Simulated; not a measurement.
## Optical response of a layer of Ti2CF2 (model structure)

Wanted: the polarisability per area and the absorbance of a Ti2CF2 (model structure) sheet. The cell was made here by substitution or stacking, whether or not such a phase is known.

Calculated with an electronic-structure code; DFT, PBE, plane-wave PAW, default files, scalar-relativistic, independent-particle optical response without local fields.

Report form: the programs' logs are mostly left out.

### Step 1. Starting point

The cell holds 5 atoms: 2 Ti, 2 F and 1 C. Its edges and angles: a = 2.797 Å, b = 2.797 Å, c = 33.401 Å, α = 90.0°, β = 90.0°, γ = 120.0°. All Cl replaced by F in a single layer of Ti2CCl2. Vacuum lies along c. The height across the vacuum is the one that the program set for its solve, not the one typed.

### Step 2. Relaxation

The structure was built or cut out here, so it is relaxed before any spectrum is computed.

This step: DFT, PBE, plane-wave PAW, default files, scalar-relativistic, relaxation.

Input file input.yaml:

```yaml
crystal:
  lattice:
    - [2.79723314, 0.0, 0.0]
    - [-1.39861657, 2.42247496, 0.0]
    - [0.0, 0.0, 21.54955126]
  atoms:
    - { symbol: Ti, position: [0.0, 0.0, 0.54366891] }
    - { symbol: Ti, position: [0.66666667, 0.33333333, 0.45633109] }
    - { symbol: F, position: [0.0, 0.0, 0.38862038] }
    - { symbol: F, position: [0.66666667, 0.33333333, 0.61137962] }
    - { symbol: C, position: [0.33333333, 0.66666667, 0.5] }
  periodic: [true, true, false]
kpoints:
  mp_grid: { grid: [11, 11, 1] }
scf:
  occupations: { method: fermi_dirac, width: 0.05 }
hamiltonian:
  xc: pbe
  pseudopotentials: { kind: paw }
output:
  forces: true
  stress: true
relax:
  f_tol: 0.02
  max_steps: 50
  cell: {}
```

Run with:

```sh
dft run input.yaml --threads 4 --pin off --max-ram 8192MiB --backend cpu --events-out ev --progress --plain --runs-dir out
```

Wall time 13 s (4 threads of AMD EPYC 7R13 (Zen 3), shared host); peak memory 0.71 GiB.

With the open boundary the program solves in a cell lengthened to 33.4 Å along the normal; volumes below are of that cell.

The steps of the relaxation:

```
step  energy less that of the first step (eV)  largest force component (eV/Å)  volume (Å³)
   1                                   0.0000                         12.0308       226.33
   2                                  -3.1112                          3.4714       249.34
   3                                  -3.5516                          0.9743       258.30
   4                                  -3.6104                          0.0878       265.96
   5                                  -3.6131                          0.0069       264.84
  6*                                  -3.7090                          0.0144       264.84
   7                                  -3.7148                          0.0647       269.99
   8                                  -3.7156                          0.0075       269.70
  9*                                  -3.7193                          0.0070       269.70
```

Relaxation steps marked * repeat the geometry before them on a plane-wave basis chosen anew for their cell, so energy and pressure can jump there.

Forces are held to the 12 operations that the run works with; a distortion that breaks them can't arise in this run.

```
cell as run  before  after  change
      a (Å)   2.797  3.053  +9.2 %
      b (Å)   2.797  3.053  +9.2 %
```

The atoms that moved most (Å, along periodic axes as changes of fractional coordinates times the final cell, across vacuum about the mean position):

```
atom     dx     dy      dz  length
 Ti1  0.000  0.000   0.197   0.197
 Ti2  0.000  0.000  -0.197   0.197
  F3  0.000  0.000   0.009   0.009
  F4  0.000  0.000  -0.009   0.009
```

Final coordinates:

```xyz
5
Lattice="3.0535 0.0000 0.0000 -1.5267 2.6444 0.0000 0.0000 0.0000 33.4007" Properties=species:S:1:pos:R:3
Ti    0.0000    0.0000   11.9129
Ti    1.5267    0.8815    9.6367
F     0.0000    0.0000    8.3837
F     1.5267    0.8815   13.1659
C     0.0000    1.7629   10.7748
```

The relaxation ends with a largest force component of 0.0070 eV/Å.

### Step 3. Ground state and bands

The self-consistent density comes first; it also tells whether there is a gap, which decides the occupations and the need for a Drude term.

This step: DFT, PBE, plane-wave PAW, default files, scalar-relativistic, ground state.

The cell differs from the one that the last finished run ended in (c 33.401 → 19.780 Å).

Input file input.yaml:

```yaml
crystal:
  lattice:
    - [3.0534981321, 0.0, 0.0]
    - [-1.526749066, 2.6444069528, 0.0]
    - [0.0, 0.0, 19.78]
  atoms:
    - { symbol: Ti, position: [0.0, 0.0, 0.5575391489] }
    - { symbol: Ti, position: [0.6666666667, 0.3333333333, 0.4424608511] }
    - { symbol: F, position: [0.0, 0.0, 0.3791148915] }
    - { symbol: F, position: [0.6666666667, 0.3333333333, 0.6208851085] }
    - { symbol: C, position: [0.3333333333, 0.6666666667, 0.5] }
kpoints:
  mp_grid: { grid: [10, 10, 1] }
  band_path:
    path:
      - [0.0, 0.0, 0.0]
      - [0.5, 0.0, 0.0]
      - [0.33333333, 0.33333333, 0.0]
      - [0.0, 0.0, 0.0]
    npoints: 20
scf:
  occupations: { method: fermi_dirac, width: 0.05 }
  n_extra_bands: 9
hamiltonian:
  xc: pbe
  pseudopotentials: { kind: paw }
output:
  forces: true
  stress: true
  populations: true
  write_bands: true
```

It took 2 s on 4 threads; peak memory 0.59 GiB.

This run has no spin polarisation, although Ti can carry a moment.

Read-outs, printed or worked out from the files:

| Quantity | Value |
| --- | --- |
| free energy | -6872.4855 eV |
| Fermi energy | 0.9277 eV |
| electrons | 42 |
| symmetry operations | 12 |
| gap on the path | 0 eV |

There are states at the Fermi level within the smearing, so the occupations stay smeared and the carriers get a Drude term. The cell is left with forces up to 0.06 eV/Å after its relaxation.

Electronic bands along the path, in eV, zero at the Fermi level; # counts the bands kept:

```
  point     #8     #9    #10    #11    #12   #13   #14   #15
      Γ  -3.76  -2.60  -2.60  -0.01  -0.01  0.28  1.61  1.61
halfway  -3.91  -3.56  -2.85  -0.94   0.89  0.96  1.61  1.70
      M  -4.65  -3.37  -2.91  -1.70   1.61  1.92  2.20  2.31
halfway  -4.58  -3.69  -3.38  -0.69   1.35  1.60  1.98  2.22
      K  -4.34  -4.34  -3.38   0.45   1.02  1.02  2.01  2.01
halfway  -4.00  -3.56  -3.28  -0.23  -0.06  1.50  1.81  1.89
      Γ  -3.76  -2.60  -2.60  -0.01  -0.01  0.28  1.61  1.61
```

### Step 4. Spectrum

The spectrum is a sum over vertical transitions between filled and empty bands at the fixed density, so many empty bands are needed.

This step: DFT, PBE, plane-wave PAW, default files, scalar-relativistic, independent-particle optical response without local fields.

input.yaml, the sections that differ from step 3:

```yaml
kpoints:
  mp_grid: { grid: [13, 13, 1] }
scf:
  occupations: { method: fermi_dirac, width: 0.05 }
output:
  optics:
    e_range: [0, 20]
    de: 0.05
    sigma: 0.1
    drude_damping: 0.05
    nscf_kmesh: { grid: [18, 18, 1] }
    bands: { spectra_wanted_up_to: 20 }
# crystal, hamiltonian: as in step 3
```

Elapsed: 32 s, on 4 threads; peak memory 1.4 GiB.

Read-outs, printed or worked out from the files:

| Property | Result |
| --- | --- |
| strongest absorbance peak | 5.403 eV |
| peak absorbance | 26.37 % |
| bands summed | 84 |
| spectra valid up to | 27.90 eV |
| program's estimate of the k-sum error in Im epsilon | 0.19 % |
| electrons in the f-sum | 24.01 |

The absorbance of the free sheet, E ∥ x or y has structure finer than the step of the table below, so its rows give means over 0.5 eV, whole bins alone (the curve runs from 0.3 to 20 eV). Peaks (eV: height): 5.40: 26.4, 8.65: 23.7, 13.85: 8.38, 19.45: 8.21.

The absorbance of the free sheet, E ∥ x or y by photon energy; means over each step:

photon energy (eV), absorbance of the free sheet, E ∥ x or y (%) and a bar:
```
      1.0        1.4 
      1.5        1.2 
      2.0        2.6 ##
      2.5        2.7 ##
      3.0        3.0 ###
      3.5        1.9 #
      4.0        2.5 ##
      4.5        6.0 #######
      5.0       10.7 #############
      5.5       22.9 ##############################
      6.0        7.1 ########
      6.5        7.7 #########
      7.0        6.4 #######
      7.5        4.6 #####
      8.0        9.3 ###########
      8.5       18.2 ########################
      9.0       11.5 ##############
      9.5        5.0 #####
     10.0        4.0 ####
     10.5        5.0 #####
     11.0        5.4 ######
     11.5        7.4 #########
     12.0        7.4 #########
     12.5        7.1 ########
     13.0        7.1 ########
     13.5        7.1 ########
     14.0        7.2 ########
     14.5        6.8 ########
     15.0        5.7 ######
     15.5        5.5 ######
     16.0        5.4 ######
     16.5        6.3 #######
     17.0        7.0 ########
     17.5        6.5 #######
     18.0        6.7 ########
     18.5        7.1 ########
     19.0        7.2 ########
     19.5        7.3 ########
```

The Im polarisability per area, E ∥ x or y has structure finer than the step of the table below, so its rows give means over 0.5 eV, whole bins alone (the curve runs from 0.3 to 20 eV). Peaks (eV: height): 2.20: 2.52, 5.40: 10.8, 8.65: 5.78.

The Im polarisability per area, E ∥ x or y by photon energy; means over each step:

```
photon energy (eV)  Im polarisability per area, E ∥ x or y (Å)
               1.0                                        2.38
               1.5                                        1.23
               2.0                                        2.12
               2.5                                        1.78
               3.0                                        1.66
               3.5                                       0.889
               4.0                                       0.992
               4.5                                        2.22
               5.0                                        3.89
               5.5                                        8.82
               6.0                                        2.05
               6.5                                        2.03
               7.0                                        1.54
               7.5                                       1.000
               8.0                                        2.04
               8.5                                        4.21
               9.0                                        2.32
               9.5                                       0.870
              10.0                                       0.650
              10.5                                       0.790
              11.0                                       0.814
              11.5                                        1.10
              12.0                                        1.05
              12.5                                       0.964
              13.0                                       0.922
              13.5                                       0.886
              14.0                                       0.879
              14.5                                       0.789
              15.0                                       0.630
              15.5                                       0.589
              16.0                                       0.558
              16.5                                       0.643
              17.0                                       0.696
              17.5                                       0.623
              18.0                                       0.631
              18.5                                       0.650
              19.0                                       0.647
              19.5                                       0.633
```

Table of Re polarisability per area, E ∥ x or y by photon energy:

```
photon energy (eV)  Re polarisability per area, E ∥ x or y (Å)
               0.5                                       -74.4
               1.0                                       -16.4
               1.5                                       -4.43
               2.0                                       -1.31
               2.5                                      -0.432
               3.0                                     -0.0536
               3.5                                       0.951
               4.0                                        2.34
               4.5                                        2.67
               5.0                                        5.58
               5.5                                       -1.82
               6.0                                       -2.19
               6.5                                       -1.05
               7.0                                      -0.731
               7.5                                      0.0436
               8.0                                        1.66
               8.5                                        1.12
               9.0                                       -2.47
               9.5                                       -1.59
              10.0                                      -0.723
              10.5                                      -0.489
              11.0                                      -0.148
              11.5                                      -0.156
              12.0                                      -0.328
              12.5                                      -0.487
              13.0                                      -0.478
              13.5                                      -0.396
              14.0                                      -0.542
              14.5                                      -0.380
              15.0                                      -0.465
              15.5                                      -0.350
              16.0                                      -0.287
              16.5                                      -0.228
              17.0                                      -0.230
              17.5                                      -0.245
              18.0                                      -0.218
              18.5                                      -0.269
              19.0                                      -0.204
              19.5                                      -0.415
              20.0                                      -0.175
```

### Step 5. Summary of results

```yaml
gap_on_the_path: 0 eV
strongest_absorbance_peak: 5.40 eV
peak_absorbance: 26.4 %
```

In words: At this level (PBE, independent particles) the Ti2CF2 sheet is metallic or nearly so and absorbs 3.2 % of green light at normal incidence. In the base run the highest peak of the absorbance, the carriers’ rise at the lowest energies apart, is 26.4 % of normally incident light, at 5.40 eV (E ∥ x, up to 20 eV). The carriers' damping of 0.05 eV is typed, not computed; it shapes the response at the lowest energies. The run has no spin polarisation; magnetic order or correlation, untested here, could change the spectrum. In the base run the cell is 19.8 Å high, and the in-plane polarisability is (ε − 1) times that height over 4π; a run in another cell uses its own height. The Fermi-Dirac width of 0.05 eV acts as an electron temperature of 580 K in the carriers' term.

[Logs are printed without paths, hosts, clocks, repeated set-up lines and the standing remarks that a program may print on its own settings, such as how far it seeks lower states.]

[Hosts, paths, dates, database ids (printed as entryN), source tags and the programs' standing remarks are cut or masked in the printed files.]
